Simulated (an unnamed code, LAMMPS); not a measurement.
**Charge trapping in amorphous 63SiO2-37Rb2O (mol %) (105 atoms)**

Does an extra electron or hole in amorphous 63SiO2-37Rb2O (mol %) (105 atoms) stay spread out, or do the atoms trap it?

Calculated with the unnamed code; Kohn-Sham DFT, RPBE, PAW (set soft_2), plane waves.

### Step 1. The structure

The cell holds 105 atoms: 22 Si, 26 Rb and 57 O. Its edges and angles: a = 11.982 Å, b = 11.982 Å, c = 11.982 Å, α = 90.0°, β = 90.0°, γ = 90.0°. 105 atoms (22 Si, 26 K, 57 O) placed at random at 2.46 g/cm³, melted at 5000 K for 10 ps at fixed volume with the Morse and Coulomb pair potential with partial charges (Pedone, Malavasi, Menziani, Cormack and Segre, J. Phys. Chem. B 110, 11780 (2006)). Quenched from 5000 K to 300 K at 100 K/ps and fixed volume, held 10 ps at zero pressure, then minimised at fixed cell. Then K was replaced by Rb and the cell scaled by 1.013 (the potential has no terms for the new elements, so the cell is a start for a DFT relaxation).

What the set-up can't give: The quench rate of 100 K/ps is orders of magnitude faster than experiment, which tends to freeze in extra defects. The starting topology of bonds comes from the classical model, and needn't be the one that DFT or experiment would give. The Brillouin zone is sampled at Γ only, in a cell whose shortest periodic width is 12 Å.

### Step 2. Single point at the start

The forces at the start show how far the geometry lies from a minimum of this functional.

File input.yaml:

```yaml
crystal:
  lattice:
    - [11.98206, 0.0, 0.0]
    - [0.0, 11.98206, 0.0]
    - [0.0, 0.0, 11.98206]
  atoms:
    - { symbol: Si, position: [0.53982, 0.23726, 0.08185] }
    - { symbol: Si, position: [0.73565, 0.46539, 0.89479] }
    - { symbol: Si, position: [0.57082, 0.09294, 0.84924] }
    - { symbol: Si, position: [0.81759, 0.0936, 0.74198] }
    - { symbol: Si, position: [0.63026, 0.71836, 0.61016] }
    - { symbol: Si, position: [0.15754, 0.33715, 0.91946] }
    - { symbol: Si, position: [0.67431, 0.46626, 0.13544] }
    - { symbol: Si, position: [0.92922, 0.47594, 0.23679] }
    - { symbol: Si, position: [0.93994, 0.61761, 0.82048] }
    - { symbol: Si, position: [0.62598, 0.44995, 0.67176] }
    - { symbol: Si, position: [0.65295, 0.15016, 0.29834] }
    - { symbol: Si, position: [0.98996, 0.68678, 0.07591] }
    - { symbol: Si, position: [0.28888, 0.54196, 0.01961] }
    - { symbol: Si, position: [0.27842, 0.20211, 0.10372] }
    - { symbol: Si, position: [0.2143, 0.77953, 0.99037] }
    - { symbol: Si, position: [0.79638, 0.83014, 0.79094] }
    - { symbol: Si, position: [0.89985, 0.25654, 0.93798] }
    - { symbol: Si, position: [0.37135, 0.76687, 0.53603] }
    - { symbol: Si, position: [0.16013, 0.12724, 0.47328] }
    - { symbol: Si, position: [0.13045, 0.31907, 0.29933] }
    - { symbol: Si, position: [0.86476, 0.08534, 0.1442] }
    - { symbol: Si, position: [0.7725, 0.84735, 0.05675] }
    - { symbol: Rb, position: [0.36289, 0.531, 0.7439] }
    - { symbol: Rb, position: [0.33732, 0.26012, 0.63535] }
    - { symbol: Rb, position: [0.48678, 0.95762, 0.09266] }
    - { symbol: Rb, position: [0.07328, 0.93847, 0.65773] }
    - { symbol: Rb, position: [0.68367, 0.48224, 0.41744] }
    - { symbol: Rb, position: [0.43404, 0.33147, 0.84758] }
    - { symbol: Rb, position: [0.77309, 0.68865, 0.29209] }
    - { symbol: Rb, position: [0.09288, 0.0273, 0.007] }
    - { symbol: Rb, position: [0.98965, 0.31819, 0.67609] }
    - { symbol: Rb, position: [0.17119, 0.63514, 0.32493] }
    - { symbol: Rb, position: [0.17408, 0.46304, 0.58803] }
    - { symbol: Rb, position: [0.16021, 0.92589, 0.24215] }
    - { symbol: Rb, position: [0.62933, 0.20267, 0.57006] }
    - { symbol: Rb, position: [0.45391, 0.02521, 0.55723] }
    - { symbol: Rb, position: [0.38013, 0.99614, 0.31742] }
    - { symbol: Rb, position: [0.54567, 0.70131, 0.96512] }
    - { symbol: Rb, position: [0.41643, 0.30535, 0.3501] }
    - { symbol: Rb, position: [0.60063, 0.8425, 0.34507] }
    - { symbol: Rb, position: [0.24299, 0.07769, 0.784] }
    - { symbol: Rb, position: [0.17094, 0.71736, 0.71876] }
    - { symbol: Rb, position: [0.86289, 0.28949, 0.45122] }
    - { symbol: Rb, position: [0.3926, 0.87201, 0.81234] }
    - { symbol: Rb, position: [0.90259, 0.02401, 0.41997] }
    - { symbol: Rb, position: [0.87652, 0.58491, 0.56554] }
    - { symbol: Rb, position: [0.46117, 0.71191, 0.1923] }
    - { symbol: Rb, position: [0.38725, 0.54648, 0.35032] }
    - { symbol: O, position: [0.20878, 0.34887, 0.79851] }
    - { symbol: O, position: [0.10616, 0.75991, 0.07947] }
    - { symbol: O, position: [0.50433, 0.76644, 0.59012] }
    - { symbol: O, position: [0.31652, 0.64599, 0.55727] }
    - { symbol: O, position: [0.80537, 0.44815, 0.1816] }
    - { symbol: O, position: [0.19988, 0.44051, 0.99481] }
    - { symbol: O, position: [0.1345, 0.15701, 0.60179] }
    - { symbol: O, position: [0.82147, 0.54998, 0.8316] }
    - { symbol: O, position: [0.9075, 0.51533, 0.36176] }
    - { symbol: O, position: [0.66659, 0.81582, 0.12812] }
    - { symbol: O, position: [0.17325, 0.85994, 0.89153] }
    - { symbol: O, position: [0.29076, 0.57593, 0.14611] }
    - { symbol: O, position: [0.30682, 0.85979, 0.60678] }
    - { symbol: O, position: [0.80646, 0.35276, 0.9233] }
    - { symbol: O, position: [0.32765, 0.81819, 0.04331] }
    - { symbol: O, position: [0.63584, 0.43672, 0.80942] }
    - { symbol: O, position: [0.61828, 0.58724, 0.65002] }
    - { symbol: O, position: [0.02139, 0.55686, 0.73868] }
    - { symbol: O, position: [0.11996, 0.00456, 0.44453] }
    - { symbol: O, position: [0.29218, 0.07468, 0.12785] }
    - { symbol: O, position: [0.6964, 0.78731, 0.70957] }
    - { symbol: O, position: [0.65084, 0.26971, 0.35455] }
    - { symbol: O, position: [0.69533, 0.5234, 0.01031] }
    - { symbol: O, position: [0.70169, 0.71949, 0.4988] }
    - { symbol: O, position: [0.61267, 0.34798, 0.10344] }
    - { symbol: O, position: [0.40512, 0.25804, 0.09055] }
    - { symbol: O, position: [0.46649, 0.12, 0.76932] }
    - { symbol: O, position: [0.97827, 0.0435, 0.19143] }
    - { symbol: O, position: [0.56985, 0.15266, 0.18563] }
    - { symbol: O, position: [0.40694, 0.51508, 0.96576] }
    [... 21 atom lines left out ...]
    - { symbol: O, position: [0.20986, 0.26402, 0.20267] }
    - { symbol: O, position: [0.01772, 0.37374, 0.23997] }
    - { symbol: O, position: [0.89194, 0.16642, 0.83282] }
    - { symbol: O, position: [0.09259, 0.22239, 0.39072] }
    - { symbol: O, position: [0.292, 0.14735, 0.44776] }
    - { symbol: O, position: [0.3866, 0.78935, 0.40457] }
kpoints:
  mp_grid: { grid: [1, 1, 1] }
hamiltonian:
  xc: rpbe
scf:
  occupations: { method: fixed }
output:
  forces: true
```

The run is started by

```bash
> dft run input.yaml --threads 4 --pin off --max-ram 8192MiB --backend cpu --events-out ev --progress --plain --runs-dir out
```

Numbers of over 12 decimals in the logs are rounded to 6 here.

Output:

```text
Engine: dft, x86_64-unknown-linux-gnu
Pseudopotentials: kind: paw
Pseudopotential: Si, paw, valence charge 4, recommended cutoff 420 eV (normal), Si.paw
Pseudopotential: Rb, paw, valence charge 9, recommended cutoff 420 eV (normal), Rb.paw
Pseudopotential: O, paw, valence charge 6, recommended cutoff 420 eV (normal), O.paw
Functional definition: RPBE
  parameter kappa = 0.804
  parameter beta = 0.066725
  exchange = rpbe_x(kappa = kappa, mu = beta*pi^2/3)
  correlation = pbe_c(beta = beta)
Crystal: 105 atoms, lattice volume = 1720.262 Å³
Basis set: ecut = 420 eV, 33401 PW (Γ), exchange–correlation on 162×162×162 points (8 copies of the dense FFT grid, shifted against one another)
Bands: 437, of which v1, the nominal top of the filled ones, is band 332 counted from 1 (331 counted from 0)
Symmetry: 1 space group operations
Space group: P1 (ITA 1), of the structure as read, at distance tolerance 1.2e-4 Å
k-points: 1
Non-local potential: Si, projectors of the file, l = 0: 2, l = 1: 2, l = 2: 2
Non-local potential: Rb, projectors of the file, l = 0: 3, l = 1: 2, l = 2: 2
Non-local potential: O, projectors of the file, l = 0: 2, l = 1: 2, l = 2: 1
PAW form: soft (Blöchl's): semilocal exchange-correlation on the pseudo side does not see the compensation charge
PAW frozen core: Si, regenerated for the run's functional, and the local potential with it (the file was generated under x = pbe(κ = 0.804, μ = 0.219515), c = pbe(β = 0.066725))
PAW frozen core: Rb, regenerated for the run's functional, and the local potential with it (the file was generated under x = pbe(κ = 0.804, μ = 0.219515), c = pbe(β = 0.066725))
PAW frozen core: O, regenerated for the run's functional, and the local potential with it (the file was generated under x = pbe(κ = 0.804, μ = 0.219515), c = pbe(β = 0.066725))
PAW one-centre angular grid: Si, 110 points (default); XC on 64 Gauss nodes
PAW one-centre angular grid: Rb, 110 points (default); XC on 64 Gauss nodes
PAW one-centre angular grid: O, 110 points (default); XC on 64 Gauss nodes
Initial density: superposition of atomic densities (neutral atoms: chi_scale 0, normalization atom), corrected by the library's trained network
Initial wavefunctions: pseudopotential atomic-orbital guess
Functional: x = rpbe, c = pbe(β = 0.066725)
SCF iter   1: F=—  HF=-131716.545645 eV  |F-HF|=—  |Δ(HF+E_count)|=         —  Δρ=3.97e-3  dr2=3.47e-1  ethr=1.77e-3  ⟨swp⟩=5.0  Hψ=1467  notcnv=0  defer=103
preconditioner: auto → Resta (q_TF=auto, 2.328 Å⁻¹)  ε∞=3.1  [insulator: Δε(μ)=3.023 eV  Ē_g=15.317 eV  n_scr=364 (ndim 8)  ℏωp=22.1 eV  f_vac=0.102  ε∞_Penn≈3.1]
SCF iter   2: F=—  HF=-131716.499785 eV  |F-HF|=—  |Δ(HF+E_count)|=   4.59e-2  Δρ=2.18e-3  dr2=7.10e-2  ethr=5.22e-5  ⟨swp⟩=3.0  Hψ=700  notcnv=0  defer=103
SCF iter   3: F=—  HF=-131716.503104 eV  |F-HF|=—  |Δ(HF+E_count)|=   3.32e-3  Δρ=8.82e-4  dr2=1.92e-2  ethr=1.07e-5  ⟨swp⟩=3.0  Hψ=592  notcnv=0  defer=101
automatic band count: iteration 3 solves 435 bands in place of 437: the levels show a gap, and the empty bands left out lie too high to hold charge; the band table lists the bands solved (type scf.n_extra_bands for more)
SCF iter   4: F=—  HF=-131716.503746 eV  |F-HF|=—  |Δ(HF+E_count)|=   6.42e-4  Δρ=2.68e-4  dr2=1.39e-3  ethr=2.90e-6  ⟨swp⟩=3.0  Hψ=605  notcnv=0  defer=101
SCF iter   5: F=—  HF=-131716.504307 eV  |F-HF|=—  |Δ(HF+E_count)|=   5.61e-4  Δρ=1.95e-4  dr2=5.19e-4  ethr=2.09e-7  ⟨swp⟩=3.0  Hψ=644  notcnv=0  defer=101
SCF iter   6: F=—  HF=-131716.504277 eV  |F-HF|=—  |Δ(HF+E_count)|=   2.99e-5  Δρ=3.81e-5  dr2=2.70e-5  ethr=7.82e-8  ⟨swp⟩=3.0  Hψ=629  notcnv=0  defer=101
SCF iter   7: F=—  HF=-131716.508600 eV  |F-HF|=—  |Δ(HF+E_count)|=   4.32e-3  Δρ=2.40e-5  dr2=7.60e-6  ethr=4.06e-9  ⟨swp⟩=2.0  Hψ=769  notcnv=0  defer=101
SCF iter   8: F=—  HF=-131716.508600 eV  |F-HF|=—  |Δ(HF+E_count)|=   1.07e-7  Δρ=8.26e-6  dr2=1.00e-6  ethr=1.14e-9  ⟨swp⟩=2.0  Hψ=642  notcnv=0  defer=101
SCF iter   9: F=-131716.508601 eV  HF=-131716.508601 eV  |F-HF|=8.36e-8  |Δ(HF+E_count)|=   6.78e-7  Δρ=2.13e-6  dr2=9.24e-8  ethr=1.51e-11  ⟨swp⟩=3.0  Hψ=1711  notcnv=0
SCF 1 converged in 9 iterations: F = -131716.508601 eV  dr2 = 9.24e-8
  greatest PAW one-centre occupation: 0.974 electrons in one spin orbital (limit 2), on the Rb atom at site 27 (counted from 0), in its partial waves of l = 0
SCF converged after 9 iterations
Free energy (F): -131716.508601 eV
Harris-Foulkes:  -131716.508601 eV  (|F-HF|=8.36e-8)
Internal energy: -131716.508601 eV  (E = F + TS)
E sigma→0 (E₀):  -131716.508601 eV
Fermi energy:    5.736483 eV
--- Per-component energies (eV) ---
  E_band       = -2522.337979
  E_kinetic    = 16279.638489
  E_local      = -41286.869645  (includes V_loc(G=0)·N_el)
  E_nonlocal   = 7691.883642
  E_hartree    = 13975.758845
  E_xc         = -8967.260171
  E_vxc        = -10117.981844  (∫ρ·V_xc dr)
  E_paw        = -88699.543821  (= ΣΔE_a)
  E_vpaw       = -3040.672678  (= ΣTr[D̂ρ^β])
  E_aug_tail   = 0.143273  (compensation charges beyond the density's cutoff)
  E_ewald      = -30706.821761
  E_core_change = -3.437453  (= ΣΔE_core)
  E_smearing   = -0.000000  (= −TS)
  E_closure    = -0.000000  (closes the sum)
  Σ components = -131716.508601   (vs F -131716.508601, Δ=0.00e0)
--- Forces (eV/Å), atoms counted from 1 ---
  atom   1  Si     0.30155966    -0.79004924     0.36893817
  atom   2  Si     1.67260829    -0.00711897    -0.33610198
  atom   3  Si     0.36128723    -0.88651766     0.32324061
  atom   4  Si    -1.77467334    -0.36990036     1.26532786
  atom   5  Si    -0.11853138    -0.73654209    -0.16097318
  atom   6  Si     1.04658561     0.46010977     1.31522811
  atom   7  Si     0.91426684    -0.85745166    -0.58498191
  atom   8  Si    -0.45118388     0.41176317    -0.18640369
  atom   9  Si    -1.20989844     0.36174763     1.61604178
  atom  10  Si     1.28137155     0.85123424    -0.10672416
  atom  11  Si     0.02193324     0.53306938    -0.98530528
  atom  12  Si    -0.65847390     0.30861438    -1.86329335
  atom  13  Si     0.15465959     0.57931675    -0.72846372
  atom  14  Si     0.27611497     0.56880970    -0.24392958
[...]
atom 104  O      1.04496234     0.19129913    -0.06819223
  atom 105  O      0.09818349     0.06450421    -1.36886929
  max |Σ_I F_I| component: 2.93e-5 eV/Å
```

Elapsed: 19 s, on 4 threads of AMD EPYC 7R43, shared host; peak memory 2.1 GiB; 59 s of CPU time.

The r.m.s. force at the start is 0.67 eV/Å.

(Part 1 of 5 ends here.)

[Logs are printed without paths, hosts, clocks, repeated set-up lines and the standing remarks that a program may print on its own settings, such as how far it seeks lower states.]

[Hosts, paths, dates, database ids (printed as entryN), source tags and the programs' standing remarks are cut or masked in the printed files.]
